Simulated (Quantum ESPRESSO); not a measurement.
# NiPSe3: parallel and opposed starts, part 2 of 2

Wanted: the moments of NiPSe3 and the energy of each order that was tried.

Quantum ESPRESSO 7.5; PBEsol; plane waves with GBRV 1.5 PBEsol potentials, no spin-orbit coupling.

So far, absolute magnetization (μB): step 3 (run 2 (antiferro +−)) 2.38.

### 4. Energies of the orders

An order is kept where moments of 0.15 μB or more survive with the typed signs; meshes match where a doubled cell samples the same k points as the first cell.

Orders:

| start | final state | typed order kept | energy over the lowest (meV a seeded atom) | largest site moment (μB) | net moment (μB a cell of the first run) | mesh matched | CPU time (s) |
| --- | --- | --- | --- | --- | --- | --- | --- |
| ferro ++ | non-magnetic | no | 36.7 | 0.001889 | 0.005187 | yes | 1123 |
| antiferro +- | antiferromagnetic | yes | 0 | 0.8314 | 0 | yes | 876.6 |

### 5. The lowest state again, with its states saved

Input file pw.in:

```
&CONTROL
  calculation = 'scf'
  prefix = 'pwscf'
  outdir = './tmp'
  pseudo_dir = './pseudo'
  disk_io = 'low'
/
&SYSTEM
  ibrav = 0
  celldm(1) = 8
  nat = 10
  ntyp = 4
  ecutwfc = 40
  ecutrho = 280
  nbnd = 59
  occupations = 'smearing'
  smearing = 'fd'
  degauss = 0.00367493
  nspin = 2
  starting_magnetization(1) = 0.1111
  starting_magnetization(2) = -0.1111
  starting_magnetization(3) = 0
  starting_magnetization(4) = 0
/
&ELECTRONS
  conv_thr = 2d-08
  electron_maxstep = 150
  mixing_beta = 0.3
/
ATOMIC_SPECIES
Ni1    58.6934 ni_pbesol_v1.4.uspp.F.UPF
Ni2    58.6934 ni_pbesol_v1.4.uspp.F.UPF
P      30.9738 p_pbesol_v1.5.uspp.F.UPF
Se     78.9710 se_pbesol_v1.uspp.F.UPF
CELL_PARAMETERS alat
   0.7275873130345   -1.2610132980997    0.0000000000000
   0.7275873130345    1.2610132980997    0.0000000000000
  -0.4836572129840    0.0000000000000    1.5644662278394
ATOMIC_POSITIONS crystal
Ni1     0.3333510000    0.6666490000    0.0000000000
Ni2     0.6666490000    0.3333510000    0.0000000000
P       0.9435870000    0.9435870000    0.8307960000
P       0.0564130000    0.0564130000    0.1692040000
Se      0.2815500000    0.2815500000    0.7688510000
Se      0.7184500000    0.7184500000    0.2311490000
Se      0.9227560000    0.5644540000    0.7689520000
Se      0.5644540000    0.9227560000    0.7689520000
Se      0.0772440000    0.4355460000    0.2310480000
Se      0.4355460000    0.0772440000    0.2310480000
K_POINTS automatic
4 4 4 0 0 0
```

Run with:

```console
$ OMP_NUM_THREADS=1 mpirun -n 4 pw.x -nk 4 -in pw.in > pw.out
```

Log:

```text
     [... lines left out ...]
Program PWSCF v.7.5 starts
     [... lines left out ...]
     number of atoms/cell      =           10
     [... lines left out ...]
     number of electrons       =        82.00
     number of Kohn-Sham states=           59
     kinetic-energy cutoff     =      40.0000  Ry
     charge density cutoff     =     280.0000  Ry
     scf convergence threshold =      2.0E-08
     [... lines left out ...]
      2 Sym. Ops. (no inversion) found
     [... lines left out ...]
     number of k points=    24  Fermi-Dirac smearing, width (Ry)=  0.0037
     [... lines left out ...]
     iteration # 20     ecut=    40.00 Ry     beta= 0.30
     [... lines left out ...]
     Magnetic moment per site  (integrated on atomic sphere of radius R)
     atom   1 (R=0.244)  charge= 16.6112  magn=  0.8313
     atom   2 (R=0.244)  charge= 16.6112  magn= -0.8313
     atom   3 (R=0.218)  charge=  2.5237  magn=  0.0000
     atom   4 (R=0.218)  charge=  2.5237  magn=  0.0000
     atom   5 (R=0.219)  charge=  2.9723  magn= -0.0000
     atom   6 (R=0.219)  charge=  2.9723  magn= -0.0000
     atom   7 (R=0.219)  charge=  2.9720  magn=  0.0007
     atom   8 (R=0.219)  charge=  2.9720  magn= -0.0007
     atom   9 (R=0.219)  charge=  2.9720  magn= -0.0007
     atom  10 (R=0.219)  charge=  2.9720  magn=  0.0007
     [... lines left out ...]
     the Fermi energy is     7.0463 ev
!    total energy              =    -977.05549447 Ry
     estimated scf accuracy    <          4.8E-09 Ry
     smearing contrib. (-TS)   =      -0.00118991 Ry
     [... lines left out ...]
     total magnetization       =     0.00 Bohr mag/cell
     absolute magnetization    =     2.38 Bohr mag/cell
     convergence has been achieved in  20 iterations
```

The job ended after 4.1 min (4 MPI ranks of Arm Neoverse V1, shared host; peak memory 1.2 GiB; 16 min of CPU time).

Read from the output:

| Property | Result |
| --- | --- |
| smearing term TS | 0.01619 eV |
| magnetization | 0 μB |
| absolute magnetization | 2.375 μB |
| final state | antiferromagnetic |
| largest moment | 0.8313 μB |

### 6. Löwdin moments

projwfc.x projects the saved states on orthogonalised atomic orbitals of the pseudopotential files.

Log:

```text
[banner, memory and clock lines left out]
Program PROJWFC v.7.5 starts

     [... lines left out ...]
     IMPORTANT: XC functional enforced from input :
     Exchange-correlation= PBESOL
                           (   1   4  10   8   0   0   0)
     Any further DFT definition will be discarded
     Please, verify this is what you really want

     G-vector sticks info

     Check: negative core charge=   -0.000002

     Gaussian broadening (read from input): ngauss,degauss=   0    0.010000

     Calling projwave ....

  Problem Sizes
  natomwfc =           58
  nbnd     =           59
  nkstot   =           48
  npwx     =         6298
  nkb      =          180

     Atomic states used for projection
     (read from pseudopotential files):

     state #   1: atom   1 (Ni1), wfc  1 (l=0 m= 1)
     state #   2: atom   1 (Ni1), wfc  2 (l=1 m= 1)
     state #   3: atom   1 (Ni1), wfc  2 (l=1 m= 2)
     state #   4: atom   1 (Ni1), wfc  2 (l=1 m= 3)
     state #   5: atom   1 (Ni1), wfc  3 (l=2 m= 1)
     state #   6: atom   1 (Ni1), wfc  3 (l=2 m= 2)
     state #   7: atom   1 (Ni1), wfc  3 (l=2 m= 3)
     state #   8: atom   1 (Ni1), wfc  3 (l=2 m= 4)
     state #   9: atom   1 (Ni1), wfc  3 (l=2 m= 5)
     state #  10: atom   1 (Ni1), wfc  4 (l=0 m= 1)
     state #  11: atom   1 (Ni1), wfc  5 (l=1 m= 1)
     state #  12: atom   1 (Ni1), wfc  5 (l=1 m= 2)
     state #  13: atom   1 (Ni1), wfc  5 (l=1 m= 3)
     state #  14: atom   2 (Ni2), wfc  1 (l=0 m= 1)
     state #  15: atom   2 (Ni2), wfc  2 (l=1 m= 1)
     state #  16: atom   2 (Ni2), wfc  2 (l=1 m= 2)
     state #  17: atom   2 (Ni2), wfc  2 (l=1 m= 3)
     state #  18: atom   2 (Ni2), wfc  3 (l=2 m= 1)
     state #  19: atom   2 (Ni2), wfc  3 (l=2 m= 2)
     state #  20: atom   2 (Ni2), wfc  3 (l=2 m= 3)
     state #  21: atom   2 (Ni2), wfc  3 (l=2 m= 4)
     state #  22: atom   2 (Ni2), wfc  3 (l=2 m= 5)
     state #  23: atom   2 (Ni2), wfc  4 (l=0 m= 1)
     state #  24: atom   2 (Ni2), wfc  5 (l=1 m= 1)
     state #  25: atom   2 (Ni2), wfc  5 (l=1 m= 2)
     state #  26: atom   2 (Ni2), wfc  5 (l=1 m= 3)
     state #  27: atom   3 (P  ), wfc  1 (l=0 m= 1)
     state #  28: atom   3 (P  ), wfc  2 (l=1 m= 1)
     state #  29: atom   3 (P  ), wfc  2 (l=1 m= 2)
     state #  30: atom   3 (P  ), wfc  2 (l=1 m= 3)
     state #  31: atom   4 (P  ), wfc  1 (l=0 m= 1)
     state #  32: atom   4 (P  ), wfc  2 (l=1 m= 1)
     state #  33: atom   4 (P  ), wfc  2 (l=1 m= 2)
     state #  34: atom   4 (P  ), wfc  2 (l=1 m= 3)
     state #  35: atom   5 (Se ), wfc  1 (l=0 m= 1)
     state #  36: atom   5 (Se ), wfc  2 (l=1 m= 1)
     state #  37: atom   5 (Se ), wfc  2 (l=1 m= 2)
     state #  38: atom   5 (Se ), wfc  2 (l=1 m= 3)
     state #  39: atom   6 (Se ), wfc  1 (l=0 m= 1)
     state #  40: atom   6 (Se ), wfc  2 (l=1 m= 1)
     state #  41: atom   6 (Se ), wfc  2 (l=1 m= 2)
     state #  42: atom   6 (Se ), wfc  2 (l=1 m= 3)
     state #  43: atom   7 (Se ), wfc  1 (l=0 m= 1)
     state #  44: atom   7 (Se ), wfc  2 (l=1 m= 1)
     state #  45: atom   7 (Se ), wfc  2 (l=1 m= 2)
     state #  46: atom   7 (Se ), wfc  2 (l=1 m= 3)
     state #  47: atom   8 (Se ), wfc  1 (l=0 m= 1)
     state #  48: atom   8 (Se ), wfc  2 (l=1 m= 1)
     state #  49: atom   8 (Se ), wfc  2 (l=1 m= 2)
     state #  50: atom   8 (Se ), wfc  2 (l=1 m= 3)
     state #  51: atom   9 (Se ), wfc  1 (l=0 m= 1)
     state #  52: atom   9 (Se ), wfc  2 (l=1 m= 1)
     state #  53: atom   9 (Se ), wfc  2 (l=1 m= 2)
     state #  54: atom   9 (Se ), wfc  2 (l=1 m= 3)
     state #  55: atom  10 (Se ), wfc  1 (l=0 m= 1)
     state #  56: atom  10 (Se ), wfc  2 (l=1 m= 1)
     state #  57: atom  10 (Se ), wfc  2 (l=1 m= 2)
     state #  58: atom  10 (Se ), wfc  2 (l=1 m= 3)

 [... projections of the bands left out ...]

Lowdin Charges:

     Atom #   1: total charge =  18.5017, s =  2.5380, p =  7.3161, d =  8.6477,
                 spin up      =   9.6561, s =  1.2696,
[...]
spin up      =   2.2888, p =  1.5587, pz=  0.5515, px=  0.5034, py=  0.5038,
                 spin up      =   2.2888, d =  0.0000, dz2=  0.0000, dxz=  0.0000, dyz=  0.0000, dx2-y2=  0.0000, dxy=  0.0000,
                 spin down    =   2.2888, s =  0.7301,
                 spin down    =   2.2888, p =  1.5587, pz=  0.5515, px=  0.5034, py=  0.5038,
                 spin down    =   2.2888, d =  0.0000, dz2=  0.0000, dxz=  0.0000, dyz=  0.0000, dx2-y2=  0.0000, dxy=  0.0000,
                 polarization =   0.0000, s =  0.0000, p =  0.0000, d =  0.0000,
     Atom #   5: total charge =   5.8501, s =  1.7814, p =  4.0687, d =  0.0000,
                 spin up      =   2.9250, s =  0.8907,
                 spin up      =   2.9250, p =  2.0343, pz=  0.7885, px=  0.5263, py=  0.7195,
                 spin up      =   2.9250, d =  0.0000, dz2=  0.0000, dxz=  0.0000, dyz=  0.0000, dx2-y2=  0.0000, dxy=  0.0000,
                 spin down    =   2.9250, s =  0.8907,
                 spin down    =   2.9250, p =  2.0343, pz=  0.7885, px=  0.5263, py=  0.7195,
                 spin down    =   2.9250, d =  0.0000, dz2=  0.0000, dxz=  0.0000, dyz=  0.0000, dx2-y2=  0.0000, dxy=  0.0000,
                 polarization =  -0.0000, s =  0.0000, p = -0.0000, d =  0.0000,
     Atom #   6: total charge =   5.8501, s =  1.7814, p =  4.0687, d =  0.0000,
                 spin up      =   2.9250, s =  0.8907,
                 spin up      =   2.9250, p =  2.0343, pz=  0.7885, px=  0.5263, py=  0.7195,
                 spin up      =   2.9250, d =  0.0000, dz2=  0.0000, dxz=  0.0000, dyz=  0.0000, dx2-y2=  0.0000, dxy=  0.0000,
                 spin down    =   2.9250, s =  0.8907,
                 spin down    =   2.9250, p =  2.0343, pz=  0.7885, px=  0.5263, py=  0.7195,
                 spin down    =   2.9250, d =  0.0000, dz2=  0.0000, dxz=  0.0000, dyz=  0.0000, dx2-y2=  0.0000, dxy=  0.0000,
                 polarization =  -0.0000, s =  0.0000, p = -0.0000, d =  0.0000,
     Atom #   7: total charge =   5.8410, s =  1.7815, p =  4.0595, d =  0.0000,
                 spin up      =   2.9206, s =  0.8908,
                 spin up      =   2.9206, p =  2.0298, pz=  0.7865, px=  0.6672, py=  0.5761,
                 spin up      =   2.9206, d =  0.0000, dz2=  0.0000, dxz=  0.0000, dyz=  0.0000, dx2-y2=  0.0000, dxy=  0.0000,
                 spin down    =   2.9203, s =  0.8906,
                 spin down    =   2.9203, p =  2.0297, pz=  0.7868, px=  0.6720, py=  0.5709,
                 spin down    =   2.9203, d =  0.0000, dz2=  0.0000, dxz=  0.0000, dyz=  0.0000, dx2-y2=  0.0000, dxy=  0.0000,
                 polarization =   0.0003, s =  0.0002, p =  0.0001, d =  0.0000,
     Atom #   8: total charge =   5.8410, s =  1.7815, p =  4.0595, d =  0.0000,
                 spin up      =   2.9203, s =  0.8906,
                 spin up      =   2.9203, p =  2.0297, pz=  0.7868, px=  0.6720, py=  0.5709,
                 spin up      =   2.9203, d =  0.0000, dz2=  0.0000, dxz=  0.0000, dyz=  0.0000, dx2-y2=  0.0000, dxy=  0.0000,
                 spin down    =   2.9206, s =  0.8908,
                 spin down    =   2.9206, p =  2.0298, pz=  0.7865, px=  0.6672, py=  0.5761,
                 spin down    =   2.9206, d =  0.0000, dz2=  0.0000, dxz=  0.0000, dyz=  0.0000, dx2-y2=  0.0000, dxy=  0.0000,
                 polarization =  -0.0003, s = -0.0002, p = -0.0001, d =  0.0000,
     Atom #   9: total charge =   5.8410, s =  1.7815, p =  4.0595, d =  0.0000,
                 spin up      =   2.9203, s =  0.8906,
                 spin up      =   2.9203, p =  2.0297, pz=  0.7868, px=  0.6720, py=  0.5709,
                 spin up      =   2.9203, d =  0.0000, dz2=  0.0000, dxz=  0.0000, dyz=  0.0000, dx2-y2=  0.0000, dxy=  0.0000,
                 spin down    =   2.9206, s =  0.8908,
                 spin down    =   2.9206, p =  2.0298, pz=  0.7865, px=  0.6672, py=  0.5761,
                 spin down    =   2.9206, d =  0.0000, dz2=  0.0000, dxz=  0.0000, dyz=  0.0000, dx2-y2=  0.0000, dxy=  0.0000,
                 polarization =  -0.0003, s = -0.0002, p = -0.0001, d =  0.0000,
     Atom #  10: total charge =   5.8410, s =  1.7815, p =  4.0595, d =  0.0000,
                 spin up      =   2.9206, s =  0.8908,
                 spin up      =   2.9206, p =  2.0298, pz=  0.7865, px=  0.6672, py=  0.5761,
                 spin up      =   2.9206, d =  0.0000, dz2=  0.0000, dxz=  0.0000, dyz=  0.0000, dx2-y2=  0.0000, dxy=  0.0000,
                 spin down    =   2.9203, s =  0.8906,
                 spin down    =   2.9203, p =  2.0297, pz=  0.7868, px=  0.6720, py=  0.5709,
                 spin down    =   2.9203, d =  0.0000, dz2=  0.0000, dxz=  0.0000, dyz=  0.0000, dx2-y2=  0.0000, dxy=  0.0000,
                 polarization =   0.0003, s =  0.0002, p =  0.0001, d =  0.0000,
     Spilling Parameter:   0.0095
```

Wall time 4 s (4 MPI ranks); peak memory 0.45 GiB.

| atom | moment in the sphere (μB) | Löwdin moment (μB) | Löwdin charge (e) |
| --- | --- | --- | --- |
| Ni1 | 0.831 | 0.810 | 18.502 |
| Ni2 | -0.831 | -0.810 | 18.502 |
| P3 | 0.000 | 0.000 | 4.578 |
| P4 | 0.000 | 0.000 | 4.578 |
| Se5 | 0.000 | 0.000 | 5.850 |
| Se6 | 0.000 | 0.000 | 5.850 |
| Se7 | 0.001 | 0.000 | 5.841 |
| Se8 | -0.001 | 0.000 | 5.841 |
| Se9 | -0.001 | 0.000 | 5.841 |
| Se10 | 0.001 | 0.000 | 5.841 |

### 7. Summary of results

- lowest state found: antiferromagnetic (from antiferro +-)
- largest site moment: 0.831 μB
- state without moments: 36.7 meV a seeded atom higher

**Reading.** 1 start lost its moments. The largest moment reads 0.83 μB in the sphere and 0.81 μB by Löwdin projection; a site moment hangs on how space is shared out. This is the lowest of 2 collinear or spinless starts, no proof of the ground state.

[Logs and program files are shortened in this print: banners, set-up blocks, solver, clock and traceback lines can be left out without a mark of their own.]

[Logs are printed without paths, hosts, clocks, repeated set-up lines and the standing remarks that a program may print on its own settings, such as how far it seeks lower states.]

[Hosts, paths, dates, database ids (printed as entryN), source tags and the programs' standing remarks are cut or masked in the printed files.]

[Where a cell is said to come from a database of computed structures, the database is the Materials Project.]
